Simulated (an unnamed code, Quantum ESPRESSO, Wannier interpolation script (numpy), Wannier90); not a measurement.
# Spin Hall response of TiRh, part 2 of 3

Aim: the intrinsic spin Hall conductivity of TiRh and its change with filling.

Quantum ESPRESSO and Wannier90; PBE, plane waves, spinors with spin–orbit coupling; Wannier interpolation.

So far. Step 2 (SCF on spinors): The run, held to time reversal, converged; its Fermi energy lies at 18.54 eV on this program's zero. Step 6 (Another try): Every frozen state needs a function of its own, and at some k-point this window holds more states than there are functions. The top of the frozen window has to come down.

## (7) Wannier90

Level of this step: PBE plane-wave DFT on spinors with spin-orbit coupling, PseudoDojo norm-conserving fully relativistic potentials; Wannier functions (Wannier90).

The subspace is chosen for smoothness across the zone with the frozen states kept; with no localisation steps the functions are the projections of the trial orbitals on that subspace.

Input file w.win:

```
num_wann = 36
num_bands = 74
exclude_bands = 1-16
dis_win_max = 61.88
dis_froz_max = 21.54
dis_num_iter = 100
dis_conv_tol = 1e-7
dis_mix_ratio = 0.8
num_iter = 0
conv_tol = 1e-6
conv_window = 4
num_print_cycles = 50
guiding_centres = true
spinors = true
spn_formatted = true
write_u_matrices = true
begin projections
f=0.500000,0.500000,0.500000:s;p;d
f=0.000000,0.000000,0.000000:s;p;d
end projections
begin unit_cell_cart
ang
 3.11520200 0.00000000 0.00000000
 0.00000000 3.11520200 0.00000000
 0.00000000 0.00000000 3.11520200
end unit_cell_cart
begin atoms_frac
Ti 0.50000000 0.50000000 0.50000000
Rh 0.00000000 0.00000000 0.00000000
end atoms_frac
mp_grid = 5 5 5
begin kpoints
 0.0000000000 0.0000000000 0.0000000000
 0.0000000000 0.0000000000 0.2000000000
 0.0000000000 0.0000000000 0.4000000000
 ... (the rest of the uniform mesh)
end kpoints
```

The run is started by

```bash
OMP_NUM_THREADS=1 mpirun -n 2 wannier90.x w > wannier90.out
```

The log of the run:

```text
[excerpt: banners, tables of k-points and intermediate centres left out]
                                    SYSTEM
                                    ------
                              Lattice Vectors (Ang)
                    a_1     3.115202   0.000000   0.000000
                    a_2     0.000000   3.115202   0.000000
                    a_3     0.000000   0.000000   3.115202
                   Unit Cell Volume:      30.23143  (Ang^3)
                        Reciprocal-Space Vectors (Ang^-1)
                    b_1     2.016943   0.000000   0.000000
                    b_2     0.000000   2.016943   0.000000
                    b_3     0.000000   0.000000   2.016943
 *----------------------------------------------------------------------------*
 |   Site       Fractional Coordinate          Cartesian Coordinate (Ang)     |
 +----------------------------------------------------------------------------+
 | ti   1   0.50000   0.50000   0.50000   |    1.55760   1.55760   1.55760    |
 | rh   1   0.00000   0.00000   0.00000   |    0.00000   0.00000   0.00000    |
 *----------------------------------------------------------------------------*
                                ------------
                                K-POINT GRID
                                ------------
             Grid size =  5 x  5 x  5      Total points =  125
 *---------------------------------- MAIN ------------------------------------*
 |  Number of Wannier Functions               :                36             |
 |  Number of Objective Wannier Functions     :                36             |
 |  Number of input Bloch states              :                74             |
[... cut ...]
  WF centre and spread    4  (  1.557601,  1.557601,  1.557601 )     1.99439733
  WF centre and spread    5  (  1.557601,  1.557601,  1.557601 )     1.99439766
  WF centre and spread    6  (  1.557601,  1.557601,  1.557601 )     1.99439766
  WF centre and spread    7  (  1.557601,  1.557601,  1.557601 )     1.99439767
  WF centre and spread    8  (  1.557601,  1.557601,  1.557601 )     1.99439767
  WF centre and spread    9  (  1.557601,  1.557601,  1.557601 )     0.82362564
  WF centre and spread   10  (  1.557601,  1.557601,  1.557601 )     0.82362564
  WF centre and spread   11  (  1.557601,  1.557601,  1.557601 )     0.73736322
  WF centre and spread   12  (  1.557601,  1.557601,  1.557601 )     0.73736322
  WF centre and spread   13  (  1.557601,  1.557601,  1.557601 )     0.73736322
  WF centre and spread   14  (  1.557601,  1.557601,  1.557601 )     0.73736322
  WF centre and spread   15  (  1.557601,  1.557601,  1.557601 )     0.82362564
  WF centre and spread   16  (  1.557601,  1.557601,  1.557601 )     0.82362564
  WF centre and spread   17  (  1.557601,  1.557601,  1.557601 )     0.73736322
  WF centre and spread   18  (  1.557601,  1.557601,  1.557601 )     0.73736322
  WF centre and spread   19  ( -0.000000, -0.000000,  0.000000 )     1.93273738
  WF centre and spread   20  (  0.000000,  0.000000, -0.000000 )     1.93273738
  WF centre and spread   21  (  0.000000,  0.000000, -0.000000 )     1.93214570
  WF centre and spread   22  (  0.000000, -0.000000,  0.000000 )     1.93214570
  WF centre and spread   23  (  0.000000, -0.000000, -0.000000 )     1.93214688
  WF centre and spread   24  ( -0.000000,  0.000000, -0.000000 )     1.93214688
  WF centre and spread   25  ( -0.000000, -0.000000,  0.000000 )     1.93214689
  WF centre and spread   26  (  0.000000, -0.000000, -0.000000 )     1.93214688
  WF centre and spread   27  ( -0.000000, -0.000000, -0.000000 )     0.79294896
  WF centre and spread   28  ( -0.000000, -0.000000, -0.000000 )     0.79294896
  WF centre and spread   29  (  0.000000,  0.000000,  0.000000 )     0.75650391
  WF centre and spread   30  ( -0.000000, -0.000000,  0.000000 )     0.75650391
  WF centre and spread   31  (  0.000000,  0.000000,  0.000000 )     0.75650391
  WF centre and spread   32  ( -0.000000, -0.000000, -0.000000 )     0.75650391
  WF centre and spread   33  ( -0.000000, -0.000000, -0.000000 )     0.79294897
  WF centre and spread   34  ( -0.000000,  0.000000,  0.000000 )     0.79294897
  WF centre and spread   35  (  0.000000,  0.000000, -0.000000 )     0.75650392
  WF centre and spread   36  (  0.000000,  0.000000, -0.000000 )     0.75650392
  Sum of centres and spreads ( 28.036818, 28.036818, 28.036818 )    46.91367333
         Spreads (Ang^2)       Omega I      =    27.190881125
        ================       Omega D      =     0.000052623
                               Omega OD     =    19.722739584
    Final Spread (Ang^2)       Omega Total  =    46.913673332
 Writing checkpoint file w.chk... done
 *---------------------------------------------------------------------------*
 |                               PLOTTING                                    |
 *---------------------------------------------------------------------------*
 *===========================================================================*
 *===========================================================================*
 All done: wannier90 exiting
```

Numbers from this step:

* gauge-invariant spread: 27.19 Å²
* diagonal spread: 5.26e-5 Å²
* off-diagonal spread: 19.72 Å²
* total spread: 46.91 Å²

## (8) Check of the interpolation

Before any sum the model is held against the path.

Input file w.win:

```
(the same file with)
geninterp = true
```

The run is started by

```bash
OMP_NUM_THREADS=1 postw90.x w > geninterp.out
```

The log of the run:

```text
[excerpt: banners, tables of k-points and intermediate centres left out]
                                    SYSTEM
                                    ------
                              Lattice Vectors (Ang)
                    a_1     3.115202   0.000000   0.000000
                    a_2     0.000000   3.115202   0.000000
                    a_3     0.000000   0.000000   3.115202
                   Unit Cell Volume:      30.23143  (Ang^3)
                        Reciprocal-Space Vectors (Ang^-1)
                    b_1     2.016943   0.000000   0.000000
                    b_2     0.000000   2.016943   0.000000
                    b_3     0.000000   0.000000   2.016943
 *----------------------------------------------------------------------------*
 |   Site       Fractional Coordinate          Cartesian Coordinate (Ang)     |
 +----------------------------------------------------------------------------+
 | ti   1   0.50000   0.50000   0.50000   |    1.55760   1.55760   1.55760    |
 | rh   1   0.00000   0.00000   0.00000   |    0.00000   0.00000   0.00000    |
 *----------------------------------------------------------------------------*
 *-------------------------------- POSTW90 -----------------------------------*
 |  Number of Wannier Functions               :                36             |
 |  Number of electrons per state             :                 1             |
 |  Scissor shift applied to conduction bands :             0.000             |
 |  Number of valence bands                   :       not defined             |
 |  Fermi energy (eV)                         :             0.000             |
 |  Output verbosity (1=low, 5=high)          :                 1             |
 |  Timing Level (1=low, 5=high)              :                 1             |
[... cut ...]
 |  Global interpolation k-points defined     :                 F             |
 *----------------------------------------------------------------------------*
 *----------------------------------------------------------------------------*
 *------------------------Generic Band Interpolation--------------------------*
 |  Compute Properties at given k-points      :                 T             |
 |  Calculate band gradients                  :                 F             |
 |  Write data into a single file             :                 T             |
 *----------------------------------------------------------------------------*
 *---------------------------------- K-MESH ----------------------------------*
 +----------------------------------------------------------------------------+
 |                    Distance to Nearest-Neighbour Shells                    |
 |                    ------------------------------------                    |
 |          Shell             Distance (Ang^-1)          Multiplicity         |
 |          -----             -----------------          ------------         |
 +----------------------------------------------------------------------------+
 | The b-vectors are chosen automatically                                     |
 | The following shells are used:                       1                     |
 +----------------------------------------------------------------------------+
 |                        Shell   # Nearest-Neighbours                        |
 |                        -----   --------------------                        |
 |                          1               6                                 |
 +----------------------------------------------------------------------------+
 | Completeness relation is fully satisfied [Eq. (B1), PRB 56, 12847 (1997)]  |
 +----------------------------------------------------------------------------+
 |                  b_k Vectors (Ang^-1) and Weights (Ang^2)                  |
 |                  ----------------------------------------                  |
 |            No.         b_k(x)      b_k(y)      b_k(z)        w_b           |
 |            ---        --------------------------------     --------        |
 +----------------------------------------------------------------------------+
 |                           b_k Directions (Ang^-1)                          |
 |                           -----------------------                          |
 |            No.           x           y           z                         |
 |            ---        --------------------------------                     |
 +----------------------------------------------------------------------------+
 Reading restart information from file w.chk :
 written on   at 21:22:44 ... done
 *---------------------------------------------------------------------------*
 |                      Generic Band Interpolation routines                  |
 *---------------------------------------------------------------------------*
 |                                All done.                                  |
 *---------------------------------------------------------------------------*
 *===========================================================================*
 *===========================================================================*
 All done: postw90 exiting
```

Wannier model against the run's bands. The electronic bands at the labelled points (eV, zero at the Fermi level; # counts the bands kept):

| point | #11 | #12 | #13 | #14 | #15 | #16 | #17 | #18 |
| --- | --- | --- | --- | --- | --- | --- | --- | --- |
| Γ | -2.25 | -2.25 | 0.75 | 0.75 | 0.75 | 0.75 | 2.38 | 2.38 |
| halfway | -2.08 | -2.08 | -0.07 | -0.07 | 0.96 | 0.96 | 1.14 | 1.14 |
| X | -1.74 | -1.74 | -1.12 | -1.12 | 0.24 | 0.24 | 0.30 | 0.30 |
| halfway | -1.37 | -1.37 | -0.23 | -0.23 | 0.21 | 0.21 | 1.33 | 1.33 |
| M | -0.09 | -0.09 | 0.57 | 0.57 | 0.76 | 0.76 | 1.16 | 1.16 |
| halfway | -2.31 | -2.31 | 0.36 | 0.36 | 0.41 | 0.41 | 0.83 | 0.83 |
| Γ | -2.25 | -2.25 | 0.75 | 0.75 | 0.75 | 0.75 | 2.38 | 2.38 |
| halfway | -3.13 | -3.13 | 0.71 | 0.71 | 0.71 | 0.71 | 1.37 | 1.37 |
| R | -1.77 | -1.77 | -0.84 | -0.84 | -0.84 | -0.84 | 2.39 | 2.39 |
| halfway | -1.37 | -1.37 | -0.23 | -0.23 | 0.33 | 0.33 | 0.97 | 0.97 |
| X | -1.74 | -1.74 | -1.12 | -1.12 | 0.24 | 0.24 | 0.30 | 0.30 |

The same for DFT:

```csv
point,#11,#12,#13,#14,#15,#16,#17,#18
Γ,-2.25,-2.25,0.75,0.75,0.75,0.75,2.38,2.38
X,-1.74,-1.74,-1.12,-1.12,0.25,0.25,0.30,0.30
M,-0.10,-0.10,0.53,0.53,0.72,0.72,1.15,1.15
Γ,-2.25,-2.25,0.75,0.75,0.75,0.75,2.38,2.38
R,-1.76,-1.76,-0.84,-0.84,-0.84,-0.84,2.38,2.38
X,-1.74,-1.74,-1.12,-1.12,0.25,0.25,0.30,0.30
```

Numbers from this step:

* miss along the path near the Fermi energy, r.m.s.: 0.0155 eV
* miss along the path near the Fermi energy, largest: 0.0525 eV

[end of part 2 of 3]

[Logs and program files are shortened in this print: banners, set-up blocks, solver, clock and traceback lines can be left out without a mark of their own.]

[Logs are printed without paths, hosts, clocks, repeated set-up lines and the standing remarks that a program may print on its own settings, such as how far it seeks lower states.]

[Hosts, paths, dates, database ids (printed as entryN), source tags and the programs' standing remarks are cut or masked in the printed files.]

[Where a cell is said to come from a database of computed structures, the database is the Materials Project.]

[Lattice constants of own cells that a recipe calls measured were typed without a cited source.]

[This study's Quantum ESPRESSO runs used version 7.5.]
